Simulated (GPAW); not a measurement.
WO3 (Pm-3m), treated twice.

```xyz
4
Lattice="3.8062 0.0000 0.0000 0.0000 3.8062 0.0000 0.0000 0.0000 3.8062" Properties=species:S:1:pos:R:3 pbc="T T T"
W     0.0000    0.0000    0.0000
O     0.0000    0.0000    1.9031
O     0.0000    1.9031    0.0000
O     1.9031    0.0000    0.0000
```

The cell and positions are those that the Materials Project relaxed with its own functionals (PBE, PBE+U or r2SCAN), kept fixed. Spin-orbit coupling is left out unless a run names it.

The first (GPAW, G0W0 on LDA, PAW, 4×4×4 mesh, 164 bands, screening to 120 eV, Godby-Needs plasmon pole) moved the gap on the mesh from 0.49 eV to 1.48 eV.

What gap does the second give (GPAW, G0W0 on LDA, PAW, 4×4×4 mesh, 164 bands, screening to 120 eV, full frequency, Hilbert transform)?

1.44 eV, that is −0.04 eV from the first. These two treatments agree here; that need not hold for other pole counts or grids.

These stock PAW sets were not made for GW; the filled d or f shell of W lies in the frozen core, which bears on start and correction.

In the G0W0 run levels were corrected at 2 k points alone, so a gap called «on the mesh» is the least over those, and an edge elsewhere would be missed.

Wall times in the study that this comes from, which may hold more runs than are used here (GPAW, LDA, WO3, 4 atoms, cutoff 600 eV), all on 4 MPI ranks of Arm Neoverse V2, shared host:

| run | k-mesh | bands | screening cutoff | frequencies | wall time |
| --- | --- | --- | --- | --- | --- |
| SCF | 6×6×6 | – | – | – | 6.8 s |
| states at fixed density | 4×4×4 | 364 | – | – | 22 s |
| G0W0 | 4×4×4 | 164 | 120 eV | plasmon pole | 52 s |
| G0W0 | 4×4×4 | 164 | 120 eV | full frequency | 97 s |

Each time is that of one step. Some steps read the files of earlier runs, which need not all be listed here.

[Paths, hosts, dates, memory and timing lines, banners, echoed tables and standing remarks are left out of the program output.]

[Logs are printed without paths, hosts, clocks, repeated set-up lines and the standing remarks that a program may print on its own settings, such as how far it seeks lower states.]

[Runs of the session that timed out or met a known fault of the program may be left out.]

[Hosts, paths, dates, database ids (printed as entryN), source tags and the programs' standing remarks are cut or masked in the printed files.]
